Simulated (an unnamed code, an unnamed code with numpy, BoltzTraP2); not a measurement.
# SrO: Seebeck coefficient, 600 K against p-type doping, fitted and tested on a withheld row

System: SrO, 2 Sr and 2 O in the cell, space group P6_3/mmc. Cell as run: a = 4.189, b = 4.189, c = 5.050 Å, angles 90.0, 90.0, 120.0°, 4 atoms. From the study “Band extrema and thermoelectric coefficients of SrO”.

Method: DFT LDA, scalar-relativistic, plane waves, PAW (unnamed code). Settings shared by all rows: cutoff 420 eV. Semilocal functionals usually give gaps that are too small, and light masses that are too light along with them. Spin–orbit coupling is left out, which can shift and split bands of the heavier elements.

Boltzmann transport in rigid bands with a constant relaxation time, without phonon drag. Mean of the diagonal.

Computed values, one withheld:

```
p-type doping (cm⁻³)  Seebeck coefficient, 600 K (μV/K)
            1.000e17                              973.2
            1.000e18                              774.8
            3.000e18                              680.2
            1.000e19                                  ?
            3.000e19                              482.6
            1.000e20                              380.8
            3.000e20                              291.3
            1.000e21                              203.1
```

What Seebeck coefficient, 600 K should the row at p-type doping = 1.000e19 cm⁻³ hold? Fit a suitable law to the other rows.

**Law.** For a non-degenerate semiconductor the Seebeck coefficient moves by (k/e) ln 10 = 198 μV/K for each decade of carriers, a straight line in log10 n. Only rows with |S| over 200 μV/K (a picked bound, near the onset of degeneracy) and past any maximum of |S| are used. In symbols, S = c0 + c1 log10 n, with Seebeck coefficient, 600 K in μV/K.

**Fit.** Least squares on 7 rows: the means are 19.2044 for log10 n and 540.857 for the value; the sums about the means are Sxx = 12.39 and Sxy = -2403.46. So c1 = Sxy/Sxx = -193.983 and c0 = 540.857 − c1 × 19.2044 = 4266.19.

```
p-type doping (cm⁻³)  log10 n  computed     fit  computed − fit
            1.000e17       17     973.2  968.48            4.72
            1.000e18       18     774.8  774.50            0.30
            3.000e18   18.477     680.2  681.97           -1.77
            3.000e19   19.477     482.6  487.98           -5.38
            1.000e20       20     380.8  386.53           -5.73
            3.000e20   20.477     291.3  294.00           -2.70
            1.000e21       21     203.1  192.55           10.55
```

The slope is -194 μV/K a decade, 98 % of the non-degenerate 198.

**Prediction.** At p-type doping = 1.000e19 cm⁻³, log10 n = 19, so the law predicts 580.51 μV/K. The computed value is 576.7 μV/K, 3.81 below the prediction (0.7 % of it). The row lies between fitted rows, so this is an interpolation. The miss is smaller than the rms residual of the fit, 5.42.

Measured cost of this study's runs, whether or not they are used above (unnamed code, LDA, SrO, 4 atoms, cutoff 420 eV), all on 2 threads of Intel Xeon 6975P-C (Granite Rapids), shared host:

| run | k-mesh | dense mesh | runs | wall time |
| --- | --- | --- | --- | --- |
| SCF | 6×6×4 | – | 1 | 0.87 s |
| cell relaxation | 9×9×6 | – | 2 | 4.4 to 14 s each |
| SCF, dense-mesh levels and bands, from a saved state | 9×9×6 | 18×18×12 | 1 | 5.9 s |
| SCF and states at listed k-points, from a saved state | 9×9×6 | – | 1 | 4.6 s |

[Launcher and loader lines and one remark on files are left out of these logs.]

[Logs are printed without paths, hosts, clocks, repeated set-up lines and the standing remarks that a program may print on its own settings, such as how far it seeks lower states.]

[Hosts, paths, dates, database ids (printed as entryN), source tags and the programs' standing remarks are cut or masked in the printed files.]
